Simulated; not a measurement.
# Straining SiO2 (Quartz): density functionals against G0W0, part 2 of 4

Aim: how the gap of SiO2 (Quartz) follows strain, by a semilocal functional, a hybrid and G0W0.

A semilocal functional, HSE06 and G0W0, plane waves, PAW. Known limits of the many-body steps: not at the basis limit; coarse k mesh.

So far. Step 3 (Unstrained: PBE): The gap is indirect, with the least direct gap 0.27 eV higher. Step 4 (Unstrained: G0W0): The gap on the mesh goes from 5.85 eV to 8.77 eV, a correction of +2.92 eV. Between the two edge states, bare exchange in place of the xc potential would open the gap by 10.59 eV, and correlation takes back 7.67 eV.

## Step 5: Unstrained: HSE06

The screened hybrid is the usual rung above semilocal functionals: a quarter of exact exchange, cut off beyond a few ångström.

This step: DFT, HSE06, plane waves, PAW; PAW set soft_1.

The input, input.yaml:

```yaml
crystal:
  lattice:
    - [4.9158, 0.0, 0.0]
    - [-2.4579, 4.2572076799, 0.0]
    - [0.0, 0.0, 5.4091]
  atoms:
    - { symbol: Si, position: [0.5342609529, 0.0, 0.3333333333] }
    - { symbol: Si, position: [0.0, 0.5342609529, 0.6666666667] }
    - { symbol: Si, position: [0.4657390471, 0.4657390471, 0.0] }
    - { symbol: O, position: [0.1356863915, 0.4100496288, 0.8873263079] }
    - { symbol: O, position: [0.5899503712, 0.7256367627, 0.2206596412] }
    - { symbol: O, position: [0.2743632373, 0.8643136085, 0.5539929746] }
    - { symbol: O, position: [0.4100496288, 0.1356863915, 0.1126736921] }
    - { symbol: O, position: [0.7256367627, 0.5899503712, 0.7793403588] }
    - { symbol: O, position: [0.8643136085, 0.2743632373, 0.4460070254] }
kpoints:
  mp_grid: { grid: [6, 6, 2] }
  band_path:
    path:
      - [0.0, 0.0, 0.0]
      - [0.5, 0.0, 0.0]
      - [0.33333333, 0.33333333, 0.0]
      - [0.0, 0.0, 0.5]
      - [0.5, 0.0, 0.5]
      - [0.33333333, 0.33333333, 0.5]
      - [0.0, 0.0, 0.05]
    npoints: 1
hamiltonian:
  xc: hse06
  pseudopotentials: { kind: paw, paw: { folder: soft_1 } }
scf:
  occupations: { method: fixed }
  n_extra_bands: 7
output:
  eigenvalues: true
```

On the command line:

```
$ dft run input.yaml --threads 4 --pin off --max-ram 138240MiB --backend cuda --events-out ev --progress --plain --runs-dir out --devices 1 --max-vram 26GiB
```

Numbers of over 12 decimals in the logs are rounded to 6 here.

Log:

```text
[...]
GPUs: using 1 of 1 available (devices: 1).
[...]
davidson cushion auto → on  (no smearing: the cushion is to keep the highest requested band from converging to the state above it; pin scf.eigensolver.cushion to override)
[...]
GPU FFT provider: cuFFT
GPU libraries: cuBLAS 13.8.2, cuFFT 12.4.0, cuSOLVER 12.3.4
Crystal: 9 atoms, lattice volume = 113.199 Å³
Basis set: ecut = 420 eV, 2209 PW (Γ)
Bands: 31, of which v1, the nominal top of the filled ones, is band 24 counted from 1 (23 counted from 0)
Symmetry: 6 space group operations
[...]
k-points: 14 of 72 (time reversal used)
[...]
GPU buffer pool allocated for 51840 grid points (all kernels)
[...]
SCF iter   1: F=—  HF=-5326.940206 eV  |F-HF|=—  |Δ(HF+E_count)|=         —  Δρ=1.33e-1  dr2=1.78e1  ethr=1.00e-1  ⟨swp⟩=5.4  Hψ=1604  notcnv=0
[...]
hybrid outer 2: dexx = +2.594e-7 eV, tail = 8.01e-8 eV, Δε = 7.64e-4 eV (about 4.72e-5 eV left of the loop's levels)
[...]
hybrid SCF converged: 2 outer / 9 inner (+5 warm-up), last move |dexx| = 2.59e-7 eV, tail = 8.01e-8 eV
Stability not checked: this state was not tested for a lower state beside it, because the functional holds exact exchange (a hybrid, or Hartree-Fock), whose exchange loop this test does not read (fock_operator; see scf.lower_state_search)
Free energy (F): -5323.222734 eV
Frozen-core exchange: fock
[...]
Internal energy: -5323.222734 eV  (E = F + TS)
E sigma→0 (E₀):  -5323.222734 eV
Fermi energy:    1.183153 eV
[...]
--- Band table (eV; the first three rows and the last of 14) ---
  k-point 0: bands = [... 20 lower, 0.1019, 0.3068, 0.8940, 0.8940, 8.8784, 12.3450, 12.3450, 12.9844, ... 3 higher]
  k-point 1: bands = [... 20 lower, -0.0970, 0.8697, 0.8697, 1.1002, 10.9289, 10.9289, 12.1217, 12.8171, ... 3 higher]
  k-point 2: bands = [... 20 lower, 0.1282, 0.2691, 0.9277, 0.9688, 9.3242, 12.3589, 12.4204, 12.9249, ... 3 higher]
  k-point 13: bands = [... 20 lower, 0.2291, 0.4213, 0.6056, 0.6056, 12.0626, 12.7692, 12.7692, 13.1501, ... 3 higher]
```

Elapsed: 28 s, on 1 × NVIDIA H100 80GB HBM3 (shared by 3 runs) with 4 threads of AMD EPYC 7R13 (Zen 3), shared host; peak memory 1.4 GiB.

Numbers from this step:

- gap: 7.695 eV
- valence top at: K
- conduction bottom at: Γ
- least direct gap: 7.972 eV
- exact-exchange fraction: 0.25

The gap stands +1.85 eV against PBE.

## Step 6: Hydrostatic -0.5 %: relaxing the ions

This step: DFT, PBE, plane waves, PAW; PAW set soft_1.

The cell differs from the one that the last finished run ended in (a 4.916 → 4.891 Å, b 4.916 → 4.891 Å, c 5.409 → 5.382 Å).

The input, input.yaml:

```yaml
crystal:
  lattice:
    - [4.891221, 0.0, 0.0]
    - [-2.4456105, 4.2359216415, 0.0]
    - [0.0, 0.0, 5.3820545]
  atoms:
    - { symbol: Si, position: [0.5342609529, 0.0, 0.3333333333] }
    - { symbol: Si, position: [0.0, 0.5342609529, 0.6666666667] }
    - { symbol: Si, position: [0.4657390471, 0.4657390471, 0.0] }
    - { symbol: O, position: [0.1356863915, 0.4100496288, 0.8873263079] }
    - { symbol: O, position: [0.5899503712, 0.7256367627, 0.2206596412] }
    - { symbol: O, position: [0.2743632373, 0.8643136085, 0.5539929746] }
    - { symbol: O, position: [0.4100496288, 0.1356863915, 0.1126736921] }
    - { symbol: O, position: [0.7256367627, 0.5899503712, 0.7793403588] }
    - { symbol: O, position: [0.8643136085, 0.2743632373, 0.4460070254] }
kpoints:
  mp_grid: { grid: [6, 6, 4] }
hamiltonian:
  xc: pbe
  pseudopotentials: { kind: paw, paw: { folder: soft_1 } }
scf:
  occupations: { method: fermi_dirac, width: 0.02 }
relax:
  f_tol: 0.01
```

Log:

```text
GPUs: using 1 of 1 available (devices: 1).
[...]
GPU FFT provider: cuFFT
GPU libraries: cuBLAS 13.8.2, cuFFT 12.4.0, cuSOLVER 12.3.4
Crystal: 9 atoms, lattice volume = 111.510 Å³
Basis set: ecut = 420 eV, 2171 PW (Γ), exchange–correlation on 72×72×72 points (8 copies of the dense FFT grid, shifted against one another)
Bands: 33, of which v1, the nominal top of the filled ones, is band 24 counted from 1 (23 counted from 0)
[...]
- { symbol: Si, position: [0.536438, 0, 0.333333] }
    - { symbol: Si, position: [0.0, 0.536438, 0.666667] }
    - { symbol: Si, position: [0.463562, 0.463562, -1.5589231562422456e-19] }
    - { symbol: O, position: [0.130904, 0.408849, 0.890330] }
    - { symbol: O, position: [0.591151, 0.722055, 0.223664] }
    - { symbol: O, position: [0.277945, 0.869096, 0.556997] }
    - { symbol: O, position: [0.408849, 0.130904, 0.109670] }
    - { symbol: O, position: [0.722055, 0.591151, 0.776336] }
    - { symbol: O, position: [0.869096, 0.277945, 0.443003] }
[key lines of the parts left out:]
SCF converged after 4 iterations
Free energy (F): -5322.189544 eV
Fermi energy:    5.629004 eV
```

It took 11 s on 1 × NVIDIA H100 80GB HBM3 (shared by 3 runs) with 4 threads; peak memory 0.94 GiB; 6 s of CPU time.

Relaxation path:

```tsv
step	energy less that of the first step (eV)	largest force component (eV/Å)
1	0.0000	0.1481
2	-0.0043	0.1110
3	-0.0084	0.2467
4	-0.0119	0.0102
5	-0.0119	0.0102
6	-0.0119	0.0020
```

Forces are held to the 6 operations that the run works with; a distortion that breaks them can't arise in this run.

The atoms that moved most (Å):

```tsv
atom	dx	dy	dz	length
O8	-0.020	0.005	-0.016	0.027
O7	0.006	-0.020	-0.016	0.027
O5	0.015	-0.015	0.016	0.027
O6	0.006	0.020	0.016	0.027
O4	-0.020	-0.005	0.016	0.027
O9	0.015	0.015	-0.016	0.027
Si3	-0.005	-0.009	0.000	0.011
Si1	0.011	0.000	0.000	0.011
```

## Step 7: Hydrostatic -0.5 %: PBE

The input, input.yaml:

```yaml
crystal:
  lattice:
    - [4.891221, 0.0, 0.0]
    - [-2.4456105, 4.2359216415, 0.0]
    - [0.0, 0.0, 5.3820545]
  atoms:
    - { symbol: Si, position: [0.5364375649, 0.0, 0.3333333333] }
    - { symbol: Si, position: [0.0, 0.5364375649, 0.6666666667] }
    - { symbol: Si, position: [0.4635624351, 0.4635624351, 0.0] }
    - { symbol: O, position: [0.1309038104, 0.4088492509, 0.8903304555] }
    - { symbol: O, position: [0.5911507491, 0.7220545595, 0.2236637888] }
    - { symbol: O, position: [0.2779454405, 0.8690961896, 0.5569971221] }
    - { symbol: O, position: [0.4088492509, 0.1309038104, 0.1096695445] }
    - { symbol: O, position: [0.7220545595, 0.5911507491, 0.7763362112] }
    - { symbol: O, position: [0.8690961896, 0.2779454405, 0.4430028779] }
kpoints:
  mp_grid: { grid: [6, 6, 4] }
  band_path:
    path:
      - [0.0, 0.0, 0.0]
      - [0.5, 0.0, 0.0]
      - [0.33333333, 0.33333333, 0.0]
      - [0.0, 0.0, 0.5]
      - [0.5, 0.0, 0.5]
      - [0.33333333, 0.33333333, 0.5]
      - [0.0, 0.0, 0.05]
    npoints: 1
hamiltonian:
  xc: pbe
  pseudopotentials: { kind: paw, paw: { folder: soft_1 } }
scf:
  occupations: { method: fermi_dirac, width: 0.02 }
  n_extra_bands: 7
output:
  eigenvalues: true
  forces: true
  stress: true
```

Log:

```text
[...]
GPUs: using 1 of 1 available (devices: 1).
[...]
GPU FFT provider: cuFFT
GPU libraries: cuBLAS 13.8.2, cuFFT 12.4.0, cuSOLVER 12.3.4
Crystal: 9 atoms, lattice volume = 111.510 Å³
Basis set: ecut = 420 eV, 2171 PW (Γ), exchange–correlation on 72×72×72 points (8 copies of the dense FFT grid, shifted against one another)
[...]
k-point 0: bands = [... 20 lower, 1.6273, 1.7671, 2.4033, 2.4033, 8.5554, 11.8991, 11.8991, 12.5699, ... 3 higher]
  k-point 1: bands = [... 20 lower, 1.5398, 1.9453, 2.4888, 2.5449, 9.1706, 11.7311, 11.8682, 11.9814, ... 3 higher]
  k-point 2: bands = [... 20 lower, 1.4017, 2.3368, 2.3368, 2.6013, 10.5441, 10.5441, 11.7972, 12.2891, ... 3 higher]
  k-point 23: bands = [... 20 lower, 1.7508, 1.9445, 2.1261, 2.1261, 11.4553, 12.2740, 12.2740, 12.6679, ... 3 higher]
[key lines of the parts left out:]
SCF converged after 8 iterations
Free energy (F): -5322.189544 eV
Fermi energy:    5.628914 eV
P = ⅓ Tr σ = 2.9868 GPa (29.868 kbar)
```

Wall time 7.4 s (1 × NVIDIA H100 80GB HBM3 (shared by 3 runs) with 4 threads); peak memory 0.91 GiB; 4.3 s of CPU time.

Numbers from this step:

- pressure: 2.987 GPa
- gap: 5.889 eV
- valence top at: K
- conduction bottom at: Γ
- least direct gap: 6.147 eV

The gap is indirect, with the least direct gap 0.26 eV higher.

## Step 8: Hydrostatic -0.5 %: G0W0

This step: G0W0 on PBE, plane waves, PAW; PAW set soft_1.

input.yaml, the sections that differ from step 7:

```yaml
kpoints:
  mp_grid: { grid: [6, 6, 2] }
scf:
  occupations: { method: fixed }
gw:
  n_empty_bands: 425
  ecut_chi: 140
  qp_bands: [v3, c3]
  qp_kpoints: band_edges
  screening: { model: contour_deformation }
# crystal, hamiltonian: as in step 7
# output: removed
```

Log:

```text
GPUs: using 1 of 1 available (devices: 1).
[...]
GPU FFT provider: cuFFT
GPU libraries: cuBLAS 13.8.2, cuFFT 12.4.0, cuSOLVER 12.3.4
Crystal: 9 atoms, lattice volume = 111.510 Å³
Basis set: ecut = 420 eV, 2171 PW (Γ)
Bands: 33, of which v1, the nominal top of the filled ones, is band 24 counted from 1 (23 counted from 0)
Symmetry: 6 space group operations
[...]
k-points: 14 of 72 (time reversal used)
[...]
1    23      2.3369   -26.6677     4.2415   -20.6501  0.8035     0.5343     0.5608  root
[...]
13    24      2.1261   -26.1390     4.2094   -20.1099  0.8035     0.2779     0.3065  root
    13    25     11.4554   -10.8939    -4.3433   -17.1812  0.8414    13.4241    13.3994  root
    13    26     12.2740    -7.9394    -4.0228   -13.5012  0.8505    13.8281    13.8131  root
    13    27     12.2740    -7.9394    -4.0228   -13.5012  0.8505    13.8281    13.8131  root
[key lines of the parts left out:]
SCF converged after 8 iterations
Free energy (F): -5322.189712 eV
Fermi energy:    2.666430 eV
```

It took 37 s on 1 × NVIDIA H100 80GB HBM3 (shared by 3 runs) with 4 threads; peak memory 1.7 GiB.

Numbers from this step:

```yaml
bands_summed: 449
rpa_eps_infinity_on_this_mesh_eigenvalues: 2.401, 2.401, 2.435
plane_waves_in_the_screening_matrix: 419
g0w0_gap_on_the_mesh: 8.811 eV
k_of_the_valence_top: 0.3333, 0.3333, 0
k_of_the_conduction_bottom: 0, 0, 0
starting_gap_on_the_mesh: 5.889 eV
least_direct_g0w0_gap_on_the_computed_points: 9.125 eV
```

The gap on the mesh goes from 5.89 eV to 8.81 eV, a correction of +2.92 eV. Between the two edge states, bare exchange in place of the xc potential would open the gap by 10.62 eV, and correlation takes back 7.70 eV.

## Step 9: Hydrostatic -0.5 %: HSE06

This step: DFT, HSE06, plane waves, PAW; PAW set soft_1.

input.yaml: that of step 8 with these lines changed.

```diff
@@ -17,4 +17,14 @@
   mp_grid: { grid: [6, 6, 2] }
+  band_path:
+    path:
+      - [0.0, 0.0, 0.0]
+      - [0.5, 0.0, 0.0]
+      - [0.33333333, 0.33333333, 0.0]
+      - [0.0, 0.0, 0.5]
+      - [0.5, 0.0, 0.5]
+      - [0.33333333, 0.33333333, 0.5]
+      - [0.0, 0.0, 0.05]
+    npoints: 1
 hamiltonian:
-  xc: pbe
+  xc: hse06
   pseudopotentials: { kind: paw, paw: { folder: soft_1 } }
@@ -22,7 +32,4 @@
   occupations: { method: fixed }
-gw:
-  n_empty_bands: 425
-  ecut_chi: 140
-  qp_bands: [v3, c3]
-  qp_kpoints: band_edges
-  screening: { model: contour_deformation }
+  n_extra_bands: 7
+output:
+  eigenvalues: true
```

Log:

```text
[...]
exact exchange: scf.exx.singularity resolves to wigner_seitz, which cuts the screened interaction at the faces of the exchange supercell's Wigner-Seitz cell, so that each pair interacts once, at the shortest of its separations (the periodic images that this leaves out come, for a point-like exchange hole, to about 0.001 eV on a filled level). The cut falls within the interaction's reach, and what an exchange supercel [...]
GPUs: using 1 of 1 available (devices: 1).
[...]
Fermi energy:    1.327387 eV
[...]
--- Band table (eV; the first three rows and the last of 14) ---
  k-point 0: bands = [... 20 lower, 0.2283, 0.3690, 1.0513, 1.0513, 9.0713, 12.5179, 12.5179, 13.2517, ... 3 higher]
  k-point 1: bands = [... 20 lower, 0.0159, 0.9725, 0.9725, 1.2492, 11.1415, 11.1415, 12.3244, 12.9787, ... 3 higher]
  k-point 2: bands = [... 20 lower, 0.2623, 0.3658, 1.0774, 1.1205, 9.5243, 12.5581, 12.6107, 13.1448, ... 3 higher]
  k-point 13: bands = [... 20 lower, 0.3662, 0.5707, 0.7561, 0.7561, 12.2840, 12.9312, 12.9312, 13.3378, ... 3 higher]
[key lines of the parts left out:]
Free energy (F): -5323.205805 eV
```

It took 32 s on 1 × NVIDIA H100 80GB HBM3 (shared by 3 runs) with 4 threads; peak memory 1.4 GiB; 30 s of CPU time.

Numbers from this step:

* gap: 7.744 eV
* valence top at: K
* conduction bottom at: Γ
* least direct gap: 8.012 eV

The gap stands +1.86 eV against PBE.

## Step 10: Hydrostatic +1.5 %: relaxing the ions

This step: DFT, PBE, plane waves, PAW; PAW set soft_1.

The cell differs from the one that the last finished run ended in (a 4.891 → 4.990 Å, b 4.891 → 4.990 Å, c 5.382 → 5.490 Å).

The input, input.yaml:

```yaml
crystal:
  lattice:
    - [4.989537, 0.0, 0.0]
    - [-2.4947685, 4.3210657951, 0.0]
    - [0.0, 0.0, 5.4902365]
  atoms:
    - { symbol: Si, position: [0.5342609529, 0.0, 0.3333333333] }
    - { symbol: Si, position: [0.0, 0.5342609529, 0.6666666667] }
    - { symbol: Si, position: [0.4657390471, 0.4657390471, 0.0] }
    - { symbol: O, position: [0.1356863915, 0.4100496288, 0.8873263079] }
    - { symbol: O, position: [0.5899503712, 0.7256367627, 0.2206596412] }
    - { symbol: O, position: [0.2743632373, 0.8643136085, 0.5539929746] }
    - { symbol: O, position: [0.4100496288, 0.1356863915, 0.1126736921] }
    - { symbol: O, position: [0.7256367627, 0.5899503712, 0.7793403588] }
    - { symbol: O, position: [0.8643136085, 0.2743632373, 0.4460070254] }
kpoints:
  mp_grid: { grid: [6, 6, 4] }
hamiltonian:
  xc: pbe
  pseudopotentials: { kind: paw, paw: { folder: soft_1 } }
scf:
  occupations: { method: fermi_dirac, width: 0.02 }
relax:
  f_tol: 0.01
```

Log:

```text
GPUs: using 1 of 1 available (devices: 1).
[...]
GPU FFT provider: cuFFT
GPU libraries: cuBLAS 13.8.2, cuFFT 12.4.0, cuSOLVER 12.3.4
Crystal: 9 atoms, lattice volume = 118.370 Å³
Basis set: ecut = 420 eV, 2317 PW (Γ), exchange–correlation on 72×72×80 points (8 copies of the dense FFT grid, shifted against one another)
Bands: 33, of which v1, the nominal top of the filled ones, is band 24 counted from 1 (23 counted from 0)
[...]
- { symbol: Si, position: [0.0, 0.526586, 0.666667] }
    - { symbol: Si, position: [0.473414, 0.473414, 6.828579575261302e-19] }
    - { symbol: O, position: [0.151856, 0.413319, 0.876714] }
    - { symbol: O, position: [0.586681, 0.738537, 0.210047] }
    - { symbol: O, position: [0.261463, 0.848144, 0.543380] }
    - { symbol: O, position: [0.413319, 0.151856, 0.123286] }
    - { symbol: O, position: [0.738537, 0.586681, 0.789953] }
    - { symbol: O, position: [0.848144, 0.261463, 0.456620] }
[key lines of the parts left out:]
SCF converged after 4 iterations
Free energy (F): -5322.261794 eV
Fermi energy:    4.990998 eV
```

Wall time 15 s (1 × NVIDIA H100 80GB HBM3 (shared by 3 runs) with 4 threads); peak memory 0.95 GiB.

The steps of the relaxation:

```tsv
step	energy less that of the first step (eV)	largest force component (eV/Å)
1	0.0000	0.4038
2	-0.0388	0.2911
3	-0.0718	0.6897
4	-0.0719	0.4971
5	-0.1034	0.0293
6	-0.1034	0.0293
7	-0.1037	0.0114
8	-0.1037	0.0002
```

The run keeps the 6 symmetry operations that it works with, so distortions that break them were not tested.

The atoms that moved most (Å):

```tsv
atom	dx	dy	dz	length
O4	0.073	0.014	-0.058	0.094
O6	-0.024	-0.070	-0.058	0.094
O7	-0.024	0.070	0.058	0.094
O5	-0.048	0.056	-0.058	0.094
O9	-0.048	-0.056	0.058	0.094
O8	0.073	-0.014	0.058	0.094
Si2	0.019	-0.033	0.000	0.038
Si3	0.019	0.033	0.000	0.038
```

## Step 11: Hydrostatic +1.5 %: PBE

The input, input.yaml:

```yaml
crystal:
  lattice:
    - [4.989537, 0.0, 0.0]
    - [-2.4947685, 4.3210657951, 0.0]
    - [0.0, 0.0, 5.4902365]
  atoms:
    - { symbol: Si, position: [0.5265855433, 0.0, 0.3333333333] }
    - { symbol: Si, position: [0.0, 0.5265855433, 0.6666666667] }
    - { symbol: Si, position: [0.4734144567, 0.4734144567, 0.0] }
    - { symbol: O, position: [0.1518561718, 0.4133187587, 0.8767137879] }
    - { symbol: O, position: [0.5866812413, 0.7385374131, 0.2100471213] }
    - { symbol: O, position: [0.2614625869, 0.8481438282, 0.5433804546] }
    - { symbol: O, position: [0.4133187587, 0.1518561718, 0.1232862121] }
    - { symbol: O, position: [0.7385374131, 0.5866812413, 0.7899528787] }
    - { symbol: O, position: [0.8481438282, 0.2614625869, 0.4566195454] }
kpoints:
  mp_grid: { grid: [6, 6, 4] }
  band_path:
    path:
      - [0.0, 0.0, 0.0]
      - [0.5, 0.0, 0.0]
      - [0.33333333, 0.33333333, 0.0]
      - [0.0, 0.0, 0.5]
      - [0.5, 0.0, 0.5]
      - [0.33333333, 0.33333333, 0.5]
      - [0.0, 0.0, 0.05]
    npoints: 1
hamiltonian:
  xc: pbe
  pseudopotentials: { kind: paw, paw: { folder: soft_1 } }
scf:
  occupations: { method: fermi_dirac, width: 0.02 }
  n_extra_bands: 7
output:
  eigenvalues: true
  forces: true
  stress: true
```

Log:

```text
[...]
GPUs: using 1 of 1 available (devices: 1).
[...]
GPU FFT provider: cuFFT
GPU libraries: cuBLAS 13.8.2, cuFFT 12.4.0, cuSOLVER 12.3.4
Crystal: 9 atoms, lattice volume = 118.370 Å³
Basis set: ecut = 420 eV, 2317 PW (Γ), exchange–correlation on 72×72×80 points (8 copies of the dense FFT grid, shifted against one another)
[...]
k-point 0: bands = [... 20 lower, 1.1401, 1.5227, 1.7913, 1.7913, 7.8322, 11.2309, 11.2309, 11.5711, ... 3 higher]
  k-point 1: bands = [... 20 lower, 1.0843, 1.6581, 1.8671, 2.0221, 8.4175, 11.0106, 11.1236, 11.1675, ... 3 higher]
  k-point 2: bands = [... 20 lower, 0.9551, 1.9350, 1.9350, 2.0015, 9.7483, 9.7483, 10.9787, 11.6829, ... 3 higher]
  k-point 23: bands = [... 20 lower, 1.1967, 1.3550, 1.5473, 1.5473, 10.5944, 11.6913, 11.6913, 11.9475, ... 3 higher]
[key lines of the parts left out:]
SCF converged after 8 iterations
Free energy (F): -5322.261794 eV
Fermi energy:    4.990966 eV
P = ⅓ Tr σ = 0.5430 GPa (5.430 kbar)
```

It took 8.3 s on 1 × NVIDIA H100 80GB HBM3 (shared by 3 runs) with 4 threads; peak memory 0.91 GiB; 4.2 s of CPU time.

Numbers from this step:

```yaml
pressure: 0.5430 GPa
gap: 5.726 eV
valence_top_at: K
conduction_bottom_at: Γ
least_direct_gap: 6.015 eV
```

The gap is indirect, with the least direct gap 0.29 eV higher.

[end of part 2 of 4]

[Paths, hosts, dates, memory and timing lines, banners, echoed tables and standing remarks are left out of the program output.]

[Logs are printed without paths, hosts, clocks, repeated set-up lines and the standing remarks that a program may print on its own settings, such as how far it seeks lower states.]

[Runs of the session that timed out or met a known fault of the program may be left out.]

[Cells called generated may have been cut or substituted from an entry of the Crystallography Open Database or the Materials Project.]

[Hosts, paths, dates, database ids (printed as entryN), source tags and the programs' standing remarks are cut or masked in the printed files.]
